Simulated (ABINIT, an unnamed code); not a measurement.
**WO3 (Pm-3m): G0W0 on several meshes in ABINIT**

Aim: the GW shift of WO3 (Pm-3m) against the k mesh.

Calculated with ABINIT 10.8.3; LDA and many-body steps on it, plane waves.

### Step 1. The starting structure

Symmetry: Pm-3m, No. 221, cubic system. The conventional cell has a = 3.806 Å, b = 3.806 Å, c = 3.806 Å, α = 90.00°, β = 90.00°, γ = 90.00°. Nearest to W lie 6 O at 1.90 Å. Nearest to O lie 2 W at 1.90 Å. Farther neighbours and most contacts between anions are not listed.

The cell and positions are those that the Materials Project relaxed with its own functionals (PBE, PBE+U or r2SCAN), kept fixed. Spin-orbit coupling is left out unless a step names it.

### Step 2. Empty states on the mesh, 4×4×4 mesh, 113 bands

This step: ABINIT 10.8.3; DFT, LDA, plane waves, norm-conserving pseudopotentials.

The sums over transitions need many empty states on a uniform mesh; this step solves for them.

File run.abi:

```
acell 3*1.0 Angstrom
rprim 
  3.806204750000 0.000000000000 0.000000000000
  0.000000000000 3.806204750000 0.000000000000
  0.000000000000 0.000000000000 3.806204750000
ntypat 2
znucl 74 8
natom 4
typat 1 2 2 2
xred 
  0.000000000000 0.000000000000 0.000000000000
  0.000000000000 0.000000000000 0.500000000000
  0.000000000000 0.500000000000 0.000000000000
  0.500000000000 0.000000000000 0.000000000000
pp_dirpath "pseudos"
pseudos "W.upf, O.upf"
ecut 36
ngkpt 4 4 4
nshiftk 1
shiftk 0 0 0
kptopt 1
chksymbreak 0
irdden 1
istwfk *1
nband 113
prtvol 0
optdriver 6
gwr_task "HDIAGO"
paral_kgb 0
occopt 1
indata_prefix "in"
outdata_prefix "out"
tmpdata_prefix "tmp"
```

On the command line:

```bash
$ OMP_NUM_THREADS=1 mpirun -n 4 abinit run.abi > log
```

Numbers of over 12 decimals in the logs are rounded to 6 here.

Output:

```text
.Version 10.8.3 of ABINIT. v10.8.2 released Aug 2026.

 Symmetries : space group Pm -3 m (#221); Bravais cP (primitive cubic)
[... echo of the input left out ...]
== DATASET  1 ==================================================================
-   mpi_nproc: 4, omp_nthreads: 1 (-1 if OMP is not activated)

--- !DatasetInfo
iteration_state: {dtset: 1, }
dimensions: {natom: 4, nkpt: 10, mband: 113, nsppol: 1, nspinor: 1, nspden: 1, mpw: 3887, }
cutoff_energies: {ecut:  36.0, pawecutdg:  -1.0, }
[...]
Indirect band gap semiconductor
 Fundamental gap:     0.538 (eV)
   VBM:     3.469 (eV) at k: [ 5.0000E-01,  5.0000E-01,  5.0000E-01]
   CBM:     4.007 (eV) at k: [ 0.0000E+00,  0.0000E+00,  0.0000E+00]
 Direct gap:         1.602 (eV) at k: [ 0.0000E+00,  0.0000E+00,  0.0000E+00]

== END DATASET(S) ==============================================================
================================================================================

 -outvars: echo values of variables after computation  --------
           etotal      0.0000000000E+00
            nband         113
             nkpt          10
          spgroup         221
 [... the other variables as echoed above ...]

 Calculation completed.
```

It took 2.1 min on 4 MPI ranks of Arm Neoverse V1, shared host; peak memory 3.4 GiB.

This step gave:

| Quantity | Value |
| --- | --- |
| gap | 0.5376 eV |
| k of the valence top | 0.5, 0.5, 0.5 |
| k of the conduction bottom | 0, 0, 0 |
| least direct gap | 1.602 eV |
| k points computed | 10 |
| lowest point of the top converged band, above the valence top | 71.9921 eV |

On this mesh the gap is 0.538 eV.

The density comes from a self-consistent run that is not shown.

### Step 3. Screening, 4×4×4 mesh, 52 bands, screening to 114.3 eV

The RPA dielectric matrix is built and inverted for each q.

This step: RPA screening on LDA, plane waves, norm-conserving pseudopotentials.

run.abi, as its differences from that of step 2:

```diff
@@ -22,10 +22,11 @@
 chksymbreak 0
-irdden 1
 istwfk *1
-nband 113
-prtvol 0
-optdriver 6
-gwr_task "HDIAGO"
-paral_kgb 0
 occopt 1
+irdwfk 1
+optdriver 3
+nband 52
+ecuteps 4.2
+inclvkb 2
+awtr 1
+symchi 1
 indata_prefix "in"
```

Output:

```text
.Version 10.8.3 of ABINIT. v10.8.2 released Aug 2026.

 Symmetries : space group Pm -3 m (#221); Bravais cP (primitive cubic)
[... echo of the input left out ...]
== DATASET  1 ==================================================================
-   mpi_nproc: 4, omp_nthreads: 1 (-1 if OMP is not activated)

--- !DatasetInfo
iteration_state: {dtset: 1, }
dimensions: {natom: 4, nkpt: 10, mband: 52, nsppol: 1, nspinor: 1, nspden: 1, mpw: 3887, }
cutoff_energies: {ecut:  36.0, pawecutdg:  -1.0, }
electrons: {nelect:   3.20000000E+01, charge:   0.00000000E+00, occopt:   1.00000000E+00, tsmear:   1.00000000E-02, }

 SCREENING: Calculation of the susceptibility and dielectric matrices

 Based on a program developped by R.W. Godby, V. Olevano, G. Onida, and L. Reining.
 Incorporated in ABINIT by V. Olevano, G.-M. Rignanese, and M. Torrent.
.Using double precision arithmetic ; gwpc =  8

[... cell and pseudopotentials left out ...]
--------------------------------------------------------------------------------

 ==== K-mesh for the wavefunctions ====
 Number of points in the irreducible wedge :    10
[... list of points left out ...]
 Together with 48 symmetry operations and time-reversal symmetry
 yields    64 points in the full Brillouin Zone.

 ==== Q-mesh for the screening function ====
 Number of points in the irreducible wedge :    10
[... list of points left out ...]
 Together with 48 symmetry operations and time-reversal symmetry
 yields    64 points in the full Brillouin Zone.

 setmesh: FFT mesh size selected  =    27x   27x   27
          total number of points  =        19683

 vcoul_init : cutoff-mode = AUXILIARY_FUNCTION
 q-points for optical limit:   1
     1)      0.000010    0.000020    0.000030

- screening: taking advantage of time-reversal symmetry
- Maximum band index for partially occupied states nbvw = 16
- Remaining bands to be divided among processors   nbcw = 36
- Number of bands treated by each node ~9

 Number of electrons calculated from density =   32.0000; Expected =   32.0000
 average of density, n =  0.085996
 r_s =    1.4054
 omega_plasma =   28.2875 [eV]

 calculating chi0 at frequencies [eV] :
  1    0.000000E+00    0.000000E+00
  2    0.000000E+00    2.828747E+01

--------------------------------------------------------------------------------
  q-point number  1        q = ( 0.000000, 0.000000, 0.000000) [r.l.u.]
--------------------------------------------------------------------------------
[... chi0 elements left out ...]
 For q-point:  0.000010 0.000020 0.000030
  dielectric constant =  16.5078
  dielectric constant without local fields =  17.2351

  Average fulfillment of the sum rule on Im[epsilon] for q-point    1 :     43.22  [%]
[... wings left out ...]
  q-point number  2        q = ( 0.250000, 0.000000, 0.000000) [r.l.u.]
--------------------------------------------------------------------------------
[... chi0 elements left out ...]
  Average fulfillment of the sum rule on Im[epsilon] for q-point    2 :     66.05  [%]

 [... 8 further q-points ...]
```

Wall time 19 s (4 MPI ranks); peak memory 0.86 GiB.

Numbers from this step:

```yaml
eps_infinity_with_local_fields_on_this_mesh_along_the_program_s_q_direction: 16.51
the_same_without_local_fields: 17.24
plasma_frequency: 28.29 eV
plane_waves_in_the_screening_matrix: 171
```

Local fields lower ε∞ by 4 %. On a Γ-centred mesh this coarse the value itself is usually too large, while a short band sum pulls it down.

### Step 4. 4×4×4

The self-energy is evaluated for the states that the input lists, and the levels follow from it, in one-shot runs by the linearised quasiparticle equation.

This step: G0W0 on LDA, plane waves, norm-conserving pseudopotentials.

run.abi, as its differences from that of step 3:

```diff
@@ -25,8 +25,17 @@
 irdwfk 1
-optdriver 3
+optdriver 4
 nband 52
+gwcalctyp 0
+ecutsigx 36
+symsigma 1
+nkptgw 2
+kptgw 
+  0.5000000000 0.5000000000 0.5000000000
+  0.0000000000 0.0000000000 0.0000000000
+bdgw 
+  14 19
+  14 19
 ecuteps 4.2
-inclvkb 2
-awtr 1
-symchi 1
+irdscr 1
+ppmodel 1
 indata_prefix "in"
```

Output:

```text
.Version 10.8.3 of ABINIT. v10.8.2 released Aug 2026.

 Symmetries : space group Pm -3 m (#221); Bravais cP (primitive cubic)
[... echo of the input left out ...]
== DATASET  1 ==================================================================
-   mpi_nproc: 4, omp_nthreads: 1 (-1 if OMP is not activated)

--- !DatasetInfo
iteration_state: {dtset: 1, }
dimensions: {natom: 4, nkpt: 10, mband: 52, nsppol: 1, nspinor: 1, nspden: 1, mpw: 3887, }
cutoff_energies: {ecut:  36.0, pawecutdg:  -1.0, }
electrons: {nelect:   3.20000000E+01, charge:   0.00000000E+00, occopt:   1.00000000E+00, tsmear:   1.00000000E-02, }

 SIGMA: Calculation of the GW corrections

 Based on a program developped by R.W. Godby, V. Olevano, G. Onida, and L. Reining.
 Incorporated in ABINIT by V. Olevano, G.-M. Rignanese, and M. Torrent.
.Using double precision arithmetic ; gwpc =  8

[... cell and pseudopotentials left out ...]
--------------------------------------------------------------------------------

 ==== K-mesh for the wavefunctions ====
 Number of points in the irreducible wedge :    10
[... list of points left out ...]
 Together with 48 symmetry operations and time-reversal symmetry
 yields    64 points in the full Brillouin Zone.

 ==== Q-mesh for screening function ====
 Number of points in the irreducible wedge :    10
[... list of points left out ...]
 Together with 48 symmetry operations and time-reversal symmetry
 yields    64 points in the full Brillouin Zone.

 vcoul_init : cutoff-mode = AUXILIARY_FUNCTION
 q-points for optical limit:   1
     1)      0.000010    0.000020    0.000030
 setmesh: FFT mesh size selected  =    40x   40x   40
          total number of points  =        64000

 Number of electrons calculated from density =   32.0000; Expected =   32.0000
 average of density, n =  0.085996
 r_s =    1.4054
 omega_plasma =   28.2875 [eV]

 === KS Band Gaps ===
  >>>> For spin  1
   Minimum direct gap =   1.6020 [eV], located at k-point      :   0.0000  0.0000  0.0000
   Fundamental gap    =   0.5376 [eV], Top of valence bands at :   0.5000  0.5000  0.5000
                                       Bottom of conduction at :   0.0000  0.0000  0.0000
 SIGMA fundamental parameters:
 PLASMON POLE MODEL  1
 number of plane-waves for SigmaX                 3887
 number of plane-waves for SigmaC and W            171
 number of plane-waves for wavefunctions          3887
 number of bands                                    52
 number of independent spin polarizations            1
 number of spinorial components                      1
 number of k-points in IBZ                          10
 number of q-points in IBZ                          10
 number of symmetry operations                      48
 number of k-points in BZ                           64
 number of q-points in BZ                           64
 number of frequencies for dSigma/dE                 9
 frequency step for dSigma/dE [eV]                0.25
 number of omega for Sigma on real axis              0
 max omega for Sigma on real axis  [eV]           0.00
 zcut for avoiding poles [eV]                     0.10

 EPSILON^-1 parameters (SCR file):
 dimension of the eps^-1 matrix on file            171
 dimension of the eps^-1 matrix used               171
 number of plane-waves for wavefunctions          3887
 number of bands                                    52
 number of q-points in IBZ                          10
 number of frequencies                               2
 number of real frequencies                          1
 number of imag frequencies                          1

 matrix elements of self-energy operator (all in [eV])

 Perturbative Calculation

--- !SelfEnergy_ee
iteration_state: {dtset: 1, }
kpoint     : [   0.500,    0.500,    0.500, ]
spin       : 1
KS_gap     :    5.462
QP_gap     :    6.828
Delta_QP_KS:    1.366
data: !SigmaeeData |
     Band     E0 <VxcDFT>   SigX SigC(E0)      Z dSigC/dE  Sig(E)    E-E0       E
       14   3.469 -20.303 -25.341   5.563   0.744  -0.344 -19.912   0.391   3.860
       15   3.469 -20.303 -25.341   5.563   0.744  -0.344 -19.912   0.391   3.860
       16   3.469 -20.303 -25.341   5.563   0.744  -0.344 -19.912   0.391   3.860
       17   8.931 -19.316 -12.406  -4.616   0.766  -0.306 -17.559   1.757  10.688
       18   8.931 -19.316 -12.406  -4.616   0.766  -0.306 -17.559   1.757  10.688
       19   8.931 -19.316 -12.406  -4.616   0.766  -0.306 -17.559   1.757  10.688

--- !SelfEnergy_ee
iteration_state: {dtset: 1, }
kpoint     : [   0.000,    0.000,    0.000, ]
spin       : 1
KS_gap     :    1.602
QP_gap     :    2.764
Delta_QP_KS:    1.162
data: !SigmaeeData |
     Band     E0 <VxcDFT>   SigX SigC(E0)      Z dSigC/dE  Sig(E)    E-E0       E
[...]
17   4.007 -16.564 -11.423  -3.322   0.805  -0.242 -15.100   1.464   5.471
       18   4.007 -16.564 -11.423  -3.322   0.805  -0.242 -15.100   1.464   5.471
       19   4.007 -16.564 -11.423  -3.322   0.805  -0.242 -15.100   1.464   5.471

== END DATASET(S) ==============================================================
================================================================================

 -outvars: echo values of variables after computation  --------
           etotal      0.0000000000E+00
            nband          52
             nkpt          10
          spgroup         221
 [... the other variables as echoed above ...]

 Calculation completed.
```

Wall time 5.5 s (4 MPI ranks); peak memory 0.6 GiB.

Numbers from this step:

* G0W0 gap on the points computed: 1.611 eV
* starting gap on the mesh: 0.5376 eV
* k of the valence top: 0.5, 0.5, 0.5
* k of the conduction bottom: 0, 0, 0
* Z at the valence top: 0.744
* Z at the conduction bottom: 0.805
* least direct G0W0 gap on the computed points: 2.765 eV

The gap on the mesh goes from 0.54 eV to 1.61 eV, a correction of +1.07 eV.

### Step 5. Empty states on the mesh, 2×2×2 mesh, 56 bands

This step: DFT, LDA, plane waves, norm-conserving pseudopotentials.

run.abi, as its differences from that of step 4:

```diff
@@ -17,3 +17,3 @@
 ecut 36
-ngkpt 4 4 4
+ngkpt 2 2 2
 nshiftk 1
@@ -22,20 +22,10 @@
 chksymbreak 0
+iscf -2
+irdden 1
 istwfk *1
-occopt 1
-irdwfk 1
-optdriver 4
-nband 52
-gwcalctyp 0
-ecutsigx 36
-symsigma 1
-nkptgw 2
-kptgw 
-  0.5000000000 0.5000000000 0.5000000000
-  0.0000000000 0.0000000000 0.0000000000
-bdgw 
-  14 19
-  14 19
-ecuteps 4.2
-irdscr 1
-ppmodel 1
+nband 56
+nbdbuf 4
+tolwfr 1e-09
+nstep 60
+prtvol 0
 indata_prefix "in"
```

Output:

```text
.Version 10.8.3 of ABINIT. v10.8.2 released Aug 2026.

 Symmetries : space group Pm -3 m (#221); Bravais cP (primitive cubic)
[... echo of the input left out ...]
== DATASET  1 ==================================================================
-   mpi_nproc: 4, omp_nthreads: 1 (-1 if OMP is not activated)

--- !DatasetInfo
iteration_state: {dtset: 1, }
dimensions: {natom: 4, nkpt: 4, mband: 56, nsppol: 1, nspinor: 1, nspden: 1, mpw: 3887, }
cutoff_energies: {ecut:  36.0, pawecutdg:  -1.0, }
[...]
1.22088    1.22088    1.48738    1.48738    1.48738    1.49914    1.49914    1.56597
   1.56597    1.56597    1.57204    1.57204    1.57204    1.63408    1.63409    1.64399
 prteigrs : prtvol=0 or 1, do not print more k-points.

== END DATASET(S) ==============================================================
================================================================================

 -outvars: echo values of variables after computation  --------
            nband          56
             nkpt           4
          spgroup         221
 [... the other variables as echoed above ...]

 Calculation completed.
```

The job ended after 7.8 s (4 MPI ranks; peak memory 0.29 GiB; 31 s of CPU time).

This step gave:

- gap: 0.5374 eV
- k of the valence top: 0.5, 0.5, 0.5
- k of the conduction bottom: 0, 0, 0
- least direct gap: 1.602 eV
- k points computed: 4
- lowest point of the top converged band, above the valence top: 36.93 eV

On this mesh the gap is 0.537 eV.

### Step 6. Screening, 2×2×2 mesh, 52 bands, screening to 114.3 eV

This step: RPA screening on LDA, plane waves, norm-conserving pseudopotentials.

run.abi, as its differences from that of step 5:

```diff
@@ -22,10 +22,11 @@
 chksymbreak 0
-iscf -2
-irdden 1
 istwfk *1
-nband 56
-nbdbuf 4
-tolwfr 1e-09
-nstep 60
-prtvol 0
+occopt 1
+irdwfk 1
+optdriver 3
+nband 52
+ecuteps 4.2
+inclvkb 2
+awtr 1
+symchi 1
 indata_prefix "in"
```

Output:

```text
.Version 10.8.3 of ABINIT. v10.8.2 released Aug 2026.

 Symmetries : space group Pm -3 m (#221); Bravais cP (primitive cubic)
[... echo of the input left out ...]
== DATASET  1 ==================================================================
-   mpi_nproc: 4, omp_nthreads: 1 (-1 if OMP is not activated)

--- !DatasetInfo
iteration_state: {dtset: 1, }
dimensions: {natom: 4, nkpt: 4, mband: 52, nsppol: 1, nspinor: 1, nspden: 1, mpw: 3887, }
cutoff_energies: {ecut:  36.0, pawecutdg:  -1.0, }
electrons: {nelect:   3.20000000E+01, charge:   0.00000000E+00, occopt:   1.00000000E+00, tsmear:   1.00000000E-02, }

 SCREENING: Calculation of the susceptibility and dielectric matrices

 Based on a program developped by R.W. Godby, V. Olevano, G. Onida, and L. Reining.
 Incorporated in ABINIT by V. Olevano, G.-M. Rignanese, and M. Torrent.
.Using double precision arithmetic ; gwpc =  8

[... cell and pseudopotentials left out ...]
--------------------------------------------------------------------------------

 ==== K-mesh for the wavefunctions ====
 Number of points in the irreducible wedge :     4
[... list of points left out ...]
 Together with 48 symmetry operations and time-reversal symmetry
 yields     8 points in the full Brillouin Zone.

 ==== Q-mesh for the screening function ====
 Number of points in the irreducible wedge :     4
[... list of points left out ...]
 Together with 48 symmetry operations and time-reversal symmetry
 yields     8 points in the full Brillouin Zone.

 setmesh: FFT mesh size selected  =    27x   27x   27
          total number of points  =        19683

 vcoul_init : cutoff-mode = AUXILIARY_FUNCTION
 q-points for optical limit:   1
     1)      0.000010    0.000020    0.000030

- screening: taking advantage of time-reversal symmetry
- Maximum band index for partially occupied states nbvw = 16
- Remaining bands to be divided among processors   nbcw = 36
- Number of bands treated by each node ~9

 Number of electrons calculated from density =   32.0000; Expected =   32.0000
 average of density, n =  0.085996
 r_s =    1.4054
 omega_plasma =   28.2875 [eV]

 calculating chi0 at frequencies [eV] :
  1    0.000000E+00    0.000000E+00
  2    0.000000E+00    2.828747E+01

--------------------------------------------------------------------------------
  q-point number  1        q = ( 0.000000, 0.000000, 0.000000) [r.l.u.]
--------------------------------------------------------------------------------
[... chi0 elements left out ...]
 For q-point:  0.000010 0.000020 0.000030
  dielectric constant =  46.7458
  dielectric constant without local fields =  51.7630

  Average fulfillment of the sum rule on Im[epsilon] for q-point    1 :     43.02  [%]
[... wings left out ...]
  q-point number  2        q = ( 0.500000, 0.000000, 0.000000) [r.l.u.]
--------------------------------------------------------------------------------
[... chi0 elements left out ...]
  Average fulfillment of the sum rule on Im[epsilon] for q-point    2 :     57.16  [%]

 [... 2 further q-points ...]
```

Run time: 4.8 s. Hardware: 4 MPI ranks; peak memory 0.51 GiB.

This step gave:

| Item | Value |
| --- | --- |
| ε∞ with local fields, on this mesh, along the program's q direction | 46.75 |
| the same without local fields | 51.76 |
| plasma frequency | 28.29 eV |
| plane waves in the screening matrix | 171 |

[end of part 1 of 2]

[Paths, hosts, dates, memory and timing lines, banners, echoed tables and standing remarks are left out of the program output.]

[Logs are printed without paths, hosts, clocks, repeated set-up lines and the standing remarks that a program may print on its own settings, such as how far it seeks lower states.]

[Runs of the session that timed out or met a known fault of the program may be left out.]

[Hosts, paths, dates, database ids (printed as entryN), source tags and the programs' standing remarks are cut or masked in the printed files.]

[G0W0 gaps are taken among the corrected bands and points alone; a level outside them can change the order at an edge.]

[Where the unnamed code stands beside ABINIT at settings called matched, ABINIT's density can come from a denser mesh and the files from another edition; pairs whose starting gaps differed by over 0.03 eV were left out, so agreement reads better than it is.]
